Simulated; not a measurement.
# P4Ru (P2_1/c): S_P, q = −1, part 2 of 2

How does the lattice of P4Ru (P2_1/c) respond to S_P at charge −1, and which states lie at the filling edge? The model is a cell of 40 host atoms with 1 P taken out and 1 S put in.

Plane-wave PAW DFT, PBEsol and LDA; relaxation and single points of a defect supercell at fixed charge in a uniform background.

So far: Set-up; Geometry, PBEsol.

## Step 2: Geometry, PBEsol (continued)

Level of this step: plane-wave PAW DFT, PBEsol; relaxation of all atoms of a defect supercell at fixed charge in a uniform background.

Step by step:

| step | energy less that of the first step (eV) | largest force component (eV/Å) |
| --- | --- | --- |
| 1 | 0.0000 | 1.8857 |
| 2 | -1.3231 | 0.7689 |
| 3 | -1.5946 | 0.4504 |
| 4 | -1.5861 | 0.3816 |
| 5 | -1.6425 | 0.0692 |
| 6 | -1.6462 | 0.0412 |
| 7 | -1.6118 | 0.2843 |
| 8 | -1.6476 | 0.0181 |
| 9 | -1.6481 | 0.0201 |
| 10 | -1.6487 | 0.0289 |
| 11 | -1.6495 | 0.0623 |
| 12 | -1.6460 | 0.1411 |
| 13 | -1.6504 | 0.0213 |
| 14 | -1.6504 | 0.0162 |
| 15 | -1.6506 | 0.0034 |

Relaxation steps 4, 7, 12 were tried and not accepted.

The atoms that moved most (Å, from the sites as typed, ahead of the random displacement, the mean shift of all atoms taken out):

| atom | dx | dy | dz | length |
| --- | --- | --- | --- | --- |
| P20 | -0.019 | -0.125 | 0.120 | 0.174 |
| P28 | -0.019 | 0.123 | -0.038 | 0.130 |
| S16 | -0.057 | -0.096 | 0.047 | 0.121 |
| Ru38 | -0.055 | 0.077 | 0.037 | 0.102 |
| P31 | -0.008 | 0.076 | -0.064 | 0.100 |
| P8 | 0.015 | 0.077 | -0.051 | 0.093 |
| Ru39 | 0.044 | -0.048 | -0.038 | 0.076 |
| P23 | -0.019 | -0.040 | 0.055 | 0.071 |

The relaxed structure:

```xyz
40
Lattice="-5.8247 4.6580 6.9869 3.5000 -4.6580 6.9906 5.8247 4.6580 -6.9869" Properties=species:S:1:pos:R:3 pbc="T T T"
P     4.5087    3.7943   -5.2166
P     3.3729   -0.8570    1.7938
P    -1.2860    3.7967    1.7710
P     3.3765    3.7892    1.7866
P     0.7156    1.4347    1.7068
P     5.3513    1.5022    1.7461
P     0.7366    6.1049    1.7094
P    -0.4473    1.5211    8.6754
P     0.1625    0.8914    5.2309
P     4.7980    0.8518    5.2003
P     0.1299    5.5637    5.2482
P    -1.0506    0.8528   12.1726
P     3.9415    3.2276   -1.7263
P     2.8071   -1.4878    5.2802
P    -1.8816    3.2410    5.2799
S     2.7404    3.1328    5.3059
P     2.9685    1.6056   -0.6421
P     7.6667    1.5790   -0.5807
P     2.9915    6.2560   -0.6372
P     1.8207    1.5032    6.5008
P     1.1012   -0.7468    4.1456
P     5.7563   -0.7326    4.0642
P     1.0588    3.9163    4.1658
P    -0.0598   -0.7321   11.0581
P     1.6859    3.0545    0.6103
P     0.4994   -1.5497    7.6206
P    -4.1287    3.0651    7.6007
P     0.4775    3.1681    7.5673
P     3.5655    5.4259   -4.1164
P     2.3973    0.7233    2.9076
P    -2.2500    5.4497    2.8197
P     2.4179    5.3912    2.9040
Ru    5.2529    2.3469   -3.4998
Ru    4.0660   -2.3325    3.4952
Ru   -0.5421    2.3496    3.5018
Ru    4.0790    2.3200    3.5023
Ru    0.0142   -0.0251   -0.0039
Ru    4.6068    0.0846    0.0422
Ru    0.0432    4.6169   -0.0354
Ru   -1.1790    0.0365    6.9997
```

The largest force component ends at 0.0034 eV/Å, within the tolerance of 0.01 eV/Å. The energy fell by 1.65 eV, counted from the randomly displaced start.

Neighbours of S16 at the end:

| atom | distance (Å) |
| --- | --- |
| P23 | 2.178 |
| P20 | 2.220 |
| Ru37 | 2.382 |
| Ru36 | 2.389 |
| P10 | 3.074 |
| P12 | 3.131 |
| P28 | 3.199 |
| P32 | 3.313 |
| P24 | 3.362 |
| P27 | 3.364 |

## Step 3: Single point on the relaxed structure

This run also reports how far each state near the gap is spread.

Contents of qm1.point/input.yaml:

```yaml
crystal:
  checkpoint: "../qm1.relax.run"
  host: checkpoint
total_charge: -1
basis:
  ecutwfc: 420
  xc_grid: 2
hamiltonian:
  xc: pbesol
kpoints:
  mp_grid: { grid: [1, 1, 1] }
scf:
  occupations: { method: fixed }
  max_iter: 100
output:
  forces: true
  eigenvalues: true
  charged_corrections:
    epsilon: [[18.16, 0.0, 0.5], [0.0, 19.61, 0.0], [0.5, 0.0, 18.25]]
    static_epsilon: [[23.64, 0.0, 0.68], [0.0, 24.71, 0.0], [0.68, 0.0, 21.72]]
    defect_position: [0.721182, 0.767819, 0.737443]
  eigenstates: { localisation: true }
  populations: true
  band_densities: [{ bands: [v1, v1] }, { bands: [c1, c1] }]
  write_density: true
  write_potential: true
  volumetric_format: npy
checkpoint:
  read: "../qm1.relax.run"
  write: "../qm1.point.run"
  compress: false
  write_wavefunctions: false
  write_every: 100000
```

On the command line:

```sh
dft run input.yaml --threads 2 --pin off --max-ram 3768MiB --backend cpu --events-out ev --progress --plain --runs-dir out
```

Numbers of over 12 decimals in the logs are rounded to 6 here.

The program printed:

```text
[...]
crystal.checkpoint: the structure is that of <dir>, a `relax` run, at its step 15: its result, under pbesol at a charge of -1 e; 40 atoms read, 0 with a starting moment; crystal.structure_sha256 for this input is
[...]
Crystal: 40 atoms, lattice volume = 607.143 Å³
Basis set: ecut = 420 eV, 11855 PW (Γ), exchange–correlation on 144×128×144 points (8 copies of the dense FFT grid, shifted against one another)
Bands: 185, of which v1, the nominal top of the filled ones, is band 145 counted from 1 (144 counted from 0)
Symmetry: 1 space group operations
[...]
k-points: 1
[...]
Stability of the state it starts from, as read at its close in the unpolarized treatment: not read negative (Ritz values of 1 − χ₀K, real part plus size of imaginary part, from 1.1 to 1.9, by its mixing steps under no symmetry)
[...]
SCF iter   1: F=—  HF=-70363.877246 eV  |F-HF|=—  |Δ(HF+E_count)|=         —  Δρ=2.34e-6  dr2=4.44e-8  ethr=4.84e-11  ⟨swp⟩=3.0  Hψ=450  notcnv=0
[...]
SCF iter   2: F=-70363.877246 eV  HF=-70363.877246 eV  |F-HF|=1.70e-8  |Δ(HF+E_count)|=  8.59e-10  Δρ=1.64e-6  dr2=2.53e-8  ethr=1.53e-11  ⟨swp⟩=9.0  Hψ=1065  notcnv=0
SCF 1 converged in 2 iterations: F = -70363.877246 eV  dr2 = 2.53e-8
[...]
SCF converged after 2 iterations
Free energy (F): -70363.877246 eV
[...]
Internal energy: -70363.877246 eV  (E = F + TS)
E sigma→0 (E₀):  -70363.877246 eV
Fermi energy:    12.364224 eV
[...]
--- Forces (eV/Å), atoms counted from 1 ---
  atom   1  P     -0.00033736    -0.00056935     0.00183777
  atom   2  P      0.00185051     0.00113737     0.00012630
  [... 7 atoms left out ...]
  atom  10  P      0.00132844    -0.00137651    -0.00120295
  [... 1 atom left out ...]
  atom  12  P     -0.00053943     0.00214774    -0.00008189
  [... 3 atoms left out ...]
  atom  16  S     -0.00088005    -0.00094513     0.00040023
  [... 3 atoms left out ...]
  atom  20  P     -0.00090691     0.00266094    -0.00105959
  [... 2 atoms left out ...]
  atom  23  P     -0.00010447     0.00148391    -0.00178087
  atom  24  P     -0.00041338     0.00099847    -0.00171199
  [... 3 atoms left out ...]
  atom  28  P     -0.00121301    -0.00138252     0.00030988
  [... 3 atoms left out ...]
  atom  32  P     -0.00085188    -0.00075314    -0.00026124
  [... 3 atoms left out ...]
  atom  36  Ru    -0.00023065    -0.00073456     0.00111704
  atom  37  Ru     0.00095686    -0.00094343     0.00148426
  [... 3 atoms left out ...]
  max |Σ_I F_I| component: 2.40e-5 eV/Å
[...]
F Makov-Payne    = n/a  (the rows are of the electrons' constant alone; dft place-levels tells what screens the charge)
[...]
--- Band table (eV) ---
[...]
--- Löwdin populations: 40 sites ---
  site symbol       q [e]
     0      P      4.9464
     1      P      4.9470
  [... 7 atoms left out ...]
     9      P      4.9581
  [... 1 atom left out ...]
    11      P      4.9702
  [... 3 atoms left out ...]
    15      S      5.9196
  [... 3 atoms left out ...]
    19      P      4.8455
  [... 2 atoms left out ...]
    22      P      4.7649
    23      P      4.8553
  [... 3 atoms left out ...]
    27      P      4.8971
  [... 3 atoms left out ...]
    31      P      4.8166
  [... 3 atoms left out ...]
    35     Ru     16.0733
    36     Ru     16.0718
  [... 3 atoms left out ...]
  spilling = 0.013239 (of n_electrons = 290.000000)
--- Band densities, each state counted as filled ---
  window                                       electrons  max residual (eV)  cut levels
  bands: [v1, v1]                               2.000000             3.3e-9           0
  bands: [c1, c1]                               2.000000             8.3e-5           0
```

Wall time 7 s (2 threads of Arm Neoverse V2, shared host); peak memory 0.7 GiB.

States next to the filling edge at the first k-point, on the run's own zero (eigenstates.tsv). The participation number counts the atoms that a state is spread over, of 40; bands count from 0.

| spin | band | energy (eV) | occupation | participation | largest share on | share |
| --- | --- | --- | --- | --- | --- | --- |
| both | 139 | 11.116 | 2.00 | 30.6 | Ru35 | 0.06 |
| both | 140 | 11.143 | 2.00 | 28.8 | Ru39 | 0.07 |
| both | 141 | 11.287 | 2.00 | 16.5 | Ru33 | 0.10 |
| both | 142 | 11.796 | 2.00 | 31.8 | P15 | 0.05 |
| both | 143 | 11.870 | 2.00 | 31.7 | P12 | 0.05 |
| both | 144 | 12.364 | 2.00 | 25.2 | P20 | 0.10 |
| both | 145 | 12.753 | 0.00 | 20.2 | Ru35 | 0.11 |
| both | 146 | 12.773 | 0.00 | 16.1 | Ru37 | 0.13 |
| both | 147 | 12.795 | 0.00 | 13.7 | Ru36 | 0.17 |
| both | 148 | 12.864 | 0.00 | 24.8 | Ru38 | 0.09 |
| both | 149 | 13.356 | 0.00 | 29.9 | P20 | 0.09 |

Under PBEsol at the zone centre alone, the highest filled state is spread over 25 of 40 atoms, and the lowest empty one, 0.39 eV above it, is spread over 20 of 40 atoms.

Löwdin populations of the atoms near the centre, and their excess over far atoms of the same element, which can also hold differences between inequivalent host sites (the log counts sites from 0):

| atom | distance from the centre (Å) | electrons | excess |
| --- | --- | --- | --- |
| S16 | 0.12 | 5.920 | - |
| P23 | 2.17 | 4.765 | -0.120 |
| P20 | 2.34 | 4.845 | -0.039 |
| Ru37 | 2.35 | 16.072 | -0.014 |
| Ru36 | 2.35 | 16.073 | -0.012 |
| P12 | 3.02 | 4.970 | 0.086 |
| P10 | 3.10 | 4.958 | 0.074 |
| P32 | 3.22 | 4.817 | -0.068 |

Smooth density of the highest filled band in the ac plane at fractional y = 0.770, through the centre, with atoms of P and S and Ru within 0.45 Å of it.

Values in Å⁻³, 13 rows by 16 columns, each cell a mean:
```
0.022 0.011 0.015 0.009 0.002 0.003 0.001 0.004 0.004 0.002 0.001 0.001 0.001 0.002 0.004 0.010
0.005 0.005 0.009 0.001 0.005 0.006 0.001 0.000 0.000 0.001 0.002 0.001 0.000 0.001 0.003 0.008
0.000 0.002 0.002 0.001 0.005 0.005 0.002 0.001 0.002 0.001 0.001 0.002 0.004 0.001 0.002 0.003
0.001 0.003 0.002 0.000 0.001 0.001 0.002 0.004 0.003 0.000 0.001 0.006 0.009 0.001 0.006 0.006
0.010 0.009 0.004 0.001 0.001 0.000 0.000 0.001 0.002 0.001 0.002 0.010 0.003 0.013 0.032 0.008
0.020 0.010 0.005 0.002 0.001 0.000 0.001 0.004 0.007 0.007 0.002 0.007 0.003 0.027 0.015 0.019
0.008 0.005 0.002 0.000 0.000 0.001 0.004 0.009 0.025 0.025 0.014 0.030 0.003 0.005 0.003 0.011
0.001 0.001 0.001 0.001 0.001 0.002 0.004 0.014 0.023 0.018 0.060 0.022 0.001 0.004 0.001 0.001
0.001 0.001 0.000 0.000 0.000 0.000 0.003 0.007 0.002 0.017 0.016 0.002 0.005 0.007 0.002 0.000
0.006 0.004 0.000 0.000 0.002 0.001 0.002 0.002 0.001 0.004 0.002 0.002 0.007 0.005 0.001 0.002
0.001 0.000 0.001 0.007 0.005 0.001 0.006 0.002 0.002 0.004 0.001 0.001 0.001 0.000 0.001 0.003
0.003 0.002 0.002 0.008 0.002 0.009 0.011 0.008 0.013 0.007 0.002 0.001 0.001 0.000 0.001 0.003
0.010 0.010 0.003 0.011 0.002 0.007 0.005 0.018 0.012 0.006 0.003 0.001 0.000 0.001 0.003 0.006
```
Columns run along a (10.2 Å), rows up along c (10.2 Å). Atoms in or near the plane, at fractional coordinates: P at (0.29, 0.77), P at (0.78, 0.27), P at (0.22, 0.24), S at (0.72, 0.72), P at (0.13, 0.98), P at (0.63, 0.47), P at (0.38, 0.02), P at (0.88, 0.53), Ru at (0.00, 0.25), Ru at (0.50, 0.75).

Smooth density of the lowest empty band in the ac plane at fractional y = 0.770, through the centre, with atoms of P and S and Ru within 0.45 Å of it.

Ten even steps from '0' (-0.01 Å⁻³) to '9' (0.14 Å⁻³), each cell a mean:
```
00000000000000000000000000000
00000000000000000000000000000
00000000000000012210000000000
00000011100000156100000000000
00000011000001273110000000000
00000010000026445210000000000
00000000000123311000001000000
00000000000013200000000000000
00000000000011100000000000000
00000000000000000000000000000
00000000000000000000000000000
00000000000000000000100000000
00000000000000000001100000000
00110000000000000111100000000
12321000000000001111000000000
38520000000000001100000000000
78200000010000000000000000000
98200000110000000000010000000
63100000000000000000110000002
00000000000011000000100000111
00000000000111000000000000110
00000000001110000000000000000
00000000001000000000000000000
00000000000000000000000000000
```
Columns run along a (10.2 Å), rows up along c (10.2 Å). Atoms in or near the plane, at fractional coordinates: P at (0.29, 0.77), P at (0.78, 0.27), P at (0.22, 0.24), S at (0.72, 0.72), P at (0.13, 0.98), P at (0.63, 0.47), P at (0.38, 0.02), P at (0.88, 0.53), Ru at (0.00, 0.25), Ru at (0.50, 0.75).

Electrostatic potential energy in the ac plane at fractional y = 0.770, through the centre, with atoms of P and S and Ru within 0.45 Å of it. With pseudopotentials it is smooth inside the atoms' cores, unlike the true potential.

Ten even steps from '0' (-59 eV) to '9' (15 eV), each cell a mean:
```
96200489865689999999999999999
85224899888899999999999999999
87678999877799988899999999999
99999998523689743589998899999
99999984103785100489755689999
99999962137861001687444599999
99999865579830016874554799999
99999988999853479864457999998
89999999999988999876689998766
89999999999999999988889984225
99999999999999999865689841037
99999999999999998411478732369
99999999999999984001689766899
99999999999999973015899888999
98889999999999975579999767899
53479998789999988899986325898
00169853479999999999962026873
00387300379999999999741258830
03784001699999999999865799610
68974236899999999999989999743
99987689999866899999999999888
99988789996324799999999999999
99874468862014899999999999999
98510168841148999999999999999
```
Columns run along a (10.2 Å; values clipped at the 3rd and 97th percentile), rows up along c (10.2 Å). Atoms in or near the plane, at fractional coordinates: P at (0.29, 0.77), P at (0.78, 0.27), P at (0.22, 0.24), S at (0.72, 0.72), P at (0.13, 0.98), P at (0.63, 0.47), P at (0.38, 0.02), P at (0.88, 0.53), Ru at (0.00, 0.25), Ru at (0.50, 0.75).

## Step 4: Levels and charges at this geometry, LDA

LDA on the same structure is run to see how far the result rests on the functional, though not on the errors that semilocal functionals share. This run also reports how far each state near the gap is spread.

qm1.lda/input.yaml, as its differences from qm1.point/input.yaml of step 3:

```diff
@@ -8,3 +8,3 @@
 hamiltonian:
-  xc: pbesol
+  xc: lda
 kpoints:
@@ -12,3 +12,3 @@
 scf:
-  occupations: { method: fixed }
+  occupations: { method: fermi_dirac, width: 0.01 }
   max_iter: 100
@@ -28,4 +28,3 @@
 checkpoint:
-  read: "../qm1.relax.run"
-  write: "../qm1.point.run"
+  write: "../qm1.lda.run"
   compress: false
```

The program printed:

```text
[...]
Crystal: 40 atoms, lattice volume = 607.143 Å³
Basis set: ecut = 420 eV, 11855 PW (Γ), exchange–correlation on 144×128×144 points (8 copies of the dense FFT grid, shifted against one another)
Bands: 185, of which v1, the nominal top of the filled ones, is band 145 counted from 1 (144 counted from 0)
Symmetry: 1 space group operations
[...]
k-points: 1
[...]
SCF iter   1: F=—  HF=-69447.835108 eV  |F-HF|=—  |Δ(HF+E_count)|=         —  Δρ=2.08e-2  dr2=4.51e0  ethr=1.77e-3  ⟨swp⟩=9.0  Hψ=947  notcnv=0  defer=17
[...]
SCF iter   8: F=-69447.126174 eV  HF=-69447.126174 eV  |F-HF|=1.16e-8  |Δ(HF+E_count)|=   3.85e-8  Δρ=1.46e-6  dr2=1.56e-8  ethr=3.45e-11  ⟨swp⟩=19.0  Hψ=1608  notcnv=0
SCF 1 converged in 8 iterations: F = -69447.126174 eV  dr2 = 1.56e-8
[...]
SCF converged after 8 iterations
Free energy (F): -69447.126174 eV
[...]
atom  37  Ru    -0.00032141    -0.00032787     0.00078681
  [... 3 atoms left out ...]
  max |Σ_I F_I| component: 5.54e-6 eV/Å
[...]
--- Band table (eV) ---
[...]
--- Löwdin populations: 40 sites ---
  site symbol       q [e]
     0      P      4.9472
     1      P      4.9479
[...]
9      P      4.9587
  [... 1 atom left out ...]
    11      P      4.9708
[...]
15      S      5.9191
[...]
19      P      4.8479
[...]
22      P      4.7668
    23      P      4.8563
  [... 3 atoms left out ...]
    27      P      4.8989
  [... 3 atoms left out ...]
    31      P      4.8176
  [... 3 atoms left out ...]
    35     Ru     16.0763
    36     Ru     16.0748
  [... 3 atoms left out ...]
  spilling = 0.013063 (of n_electrons = 290.000000)
--- Band densities, each state counted as filled ---
  window                                       electrons  max residual (eV)  cut levels
  bands: [v1, v1]                               2.000000             1.1e-9           0
  bands: [c1, c1]                               2.000000             1.3e-4           0
[key lines of the parts left out:]
Fermi energy:    12.412496 eV
```

Wall time 11 s (2 threads); peak memory 0.66 GiB.

The column dr2 measures how far the density is from self-consistency, as an energy; F and HF (Harris–Foulkes) agree once it is small.

Under LDA at the zone centre alone the largest force component on this structure is 0.06 eV/Å.

Under LDA at the zone centre alone, the highest filled state is spread over 25 of 40 atoms, and the lowest empty one, 0.37 eV above it, is spread over 19 of 40 atoms.

Smooth density of the highest filled band in the ac plane at fractional y = 0.770, through the centre, with atoms of P and S and Ru within 0.45 Å of it.

Ten even steps from '_' (0.000 Å⁻³) to '@' (0.075 Å⁻³), each cell a mean:
```
::--::__..::..__________________________________________..
::::__..::::__________________________________________....
..____....______________________________________________..
________________....______________________________________
__________________________________________________________
______________________________..__________________________
__________________________________________....________..__
________________________________________..::______..::::__
......__________________________________..______..==++::__
--::....________________________________________==**--__::
::....________________________......____..____..--::__::--
....________________________..::--::__..--..____..____..::
__________________________..::==++::__++**::______________
__________________________..--==::..**@@++..______________
__________________________..::..__==##++..________________
__________________________..____..----..__________________
__________________________________....__________..________
__..__________________________________________..__________
__________________________________________________________
____________....__________________________________________
____________..______......____....________________________
____________..______::..__..::....________________________
__________....____....__..::::....________________________
..::::____....__________..::....__________________________
```
Columns run along a (10.2 Å), rows up along c (10.2 Å). Atoms in or near the plane, at fractional coordinates: P at (0.29, 0.77), P at (0.78, 0.27), P at (0.22, 0.24), S at (0.72, 0.72), P at (0.13, 0.98), P at (0.63, 0.47), P at (0.38, 0.02), P at (0.88, 0.53), Ru at (0.00, 0.25), Ru at (0.50, 0.75).

From the caveats of place-levels on the PBEsol run of this state at the zone centre alone, each cut to its opening words:

- charge −1: how wide its charge is, is not read beside other atoms or cores, and a band state would take no correction
- charge −1: its only k-point is the zone centre, where a defect's energies can be off by tenths of an eV or more
- charge −1: its displacements don't fall off away from the defect: farther atoms stand 0.034 Å off the host's places

## Step 5: Outcome

```
charge                                                                 : −1
total moment                                                           : none, the run has no spin polarisation
energy gained in the first finished relaxation of this state as set up : 1.65 eV, from the randomly displaced start
largest displacement from the ideal sites (PBEsol)                     : 0.17 Å
neighbours of S16 (PBEsol)                                             : P 2.18, P 2.22, Ru 2.38, Ru 2.39, P 3.07, P 3.13 Å
correction by place-levels, image charge and alignment (PBEsol)        : 0.03 eV
move of S16 off its site                                               : 0.12 Å
highest filled state at the first k-point (PBEsol, zone centre alone)  : spread over 25 of 40 atoms
lowest empty state at the first k-point (PBEsol, zone centre alone)    : 0.39 eV above it, spread over 20 of 40 atoms
highest filled state at the first k-point (LDA, zone centre alone)     : spread over 25 of 40 atoms
lowest empty state at the first k-point (LDA, zone centre alone)       : 0.37 eV above it, spread over 19 of 40 atoms
```

At charge −1 the cell relaxes by 1.65 eV from its start (a figure that depends in part on that start) in its first finished relaxation; after the last one (PBEsol) atoms stand up to 0.17 Å from the ideal sites; at the first k-point (PBEsol, zone centre alone) the highest filled state is spread over 25 of 40 atoms and the lowest empty one lies 0.39 eV above it. place-levels (PBEsol) holds charge −1 at 0 μB, and puts (0/−1) at 0.55 eV above the valence top, with a gap of 0.69 eV. The energy fell by 1.651 eV from the randomly displaced start; against the sites as typed, P20 ends farthest off, by 0.17 Å, once the mean shift is taken out. Keep in mind (PBEsol results): sampling at the zone centre alone can move energies of charged and open-shell states by tenths of an eV or more in cells of this size; PBEsol makes the gap too small and tends to spread out bound carriers; spin–orbit coupling, which can matter with heavy atoms, is left out.

[Logs are printed without paths, hosts, clocks, repeated set-up lines and the standing remarks that a program may print on its own settings, such as how far it seeks lower states.]

[Hosts, paths, dates, database ids (printed as entryN), source tags and the programs' standing remarks are cut or masked in the printed files.]

[A defect's name tells the site on which it was built; relaxed atoms can leave that site.]

[For some hosts the program warned that the k-mesh of the response run may be too coarse for force constants and the static dielectric constant; such warnings are not shown here.]
